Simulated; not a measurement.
Records of electronic-structure calculations. Some values are withheld and marked by numbers in brackets.

## YbI2 (P-3m1): from the cell to its phonons

Symmetry: P-3m1, No. 164, trigonal system. Conventional cell: a = 4.417 Å, b = 4.417 Å, c = 7.105 Å, α = 90.00°, β = 90.00°, γ = 120.00°. Yb has 6 I at 3.11 Å nearest. I has 3 Yb at 3.11 Å nearest. Farther neighbours and most contacts between anions are not listed.

```xyz
3
Lattice="4.4169 0.0000 0.0000 -2.2084 3.8251 0.0000 0.0000 0.0000 7.1047" Properties=species:S:1:pos:R:3 pbc="T T T"
Yb    0.0000    0.0000    0.0000
I     0.0000    2.5501    5.3307
I     2.2084    1.2750    1.7740
```

* method: DFT PBEsol+U, scalar-relativistic, plane waves, PAW
* program: unnamed code
* settings of one run: cutoff 420 eV, 6×6×4 k-mesh, 3×3×2 q-mesh, fixed occupations, U eff Yb: 6.0 eV, Hubbard terms Yb f U_eff 6 eV
* cost: 5 runs, 9 min in all on 4 threads of Arm Neoverse V1, shared host (the runs of this entry)
* notes: The program’s warnings: phonon interpolation lacks quadrupole term. The program warns that the interpolation holds no quadrupole term, so branches close to Γ can be off in this crystal. Spin-orbit coupling is left out, which can matter for the heavy elements here. These are harmonic frequencies at zero temperature: anharmonic shifts, linewidths and thermal expansion are left out.
* space group after relaxation (within 0.01 Å): P-3m1
* volume per atom: 40.0 Å³
* gap on the k-mesh: 2.92 eV
* highest optical mode at the zone centre (no LO-TO term): [1]
* top of the zone-centre spectrum with the field: 132 cm⁻¹
* lowest optical zone-centre mode: 73.2 cm⁻¹
* mean high-frequency dielectric constant: 4.10
* mean static dielectric constant: 6.16
* largest Born charge (third of the trace): 2.14 e
* lowest mode on the q mesh (acoustic modes at Γ apart): 10.1 cm⁻¹
* highest frequency on the path or at a solved wavevector: 132 cm⁻¹
* zero-point energy per atom: 13.8 meV
* heat capacity at 300 K: 24.6 J/(mol atoms K)
* vibrational entropy at 300 K: 54.1 J/(mol atoms K)
* Debye temperature (second moment): 149 K
* imaginary modes on the 3×3×2 q mesh: none

Q: Give the missing entries.

[1] highest optical mode at the zone centre (no LO-TO term) (YbI2 (P-3m1)): 123 cm⁻¹. Without the field, the optical modes at Γ span 73 to 123 cm⁻¹.

[Logs are printed without paths, hosts, clocks, repeated set-up lines and the standing remarks that a program may print on its own settings, such as how far it seeks lower states.]

[Hosts, paths, dates, database ids (printed as entryN), source tags and the programs' standing remarks are cut or masked in the printed files.]
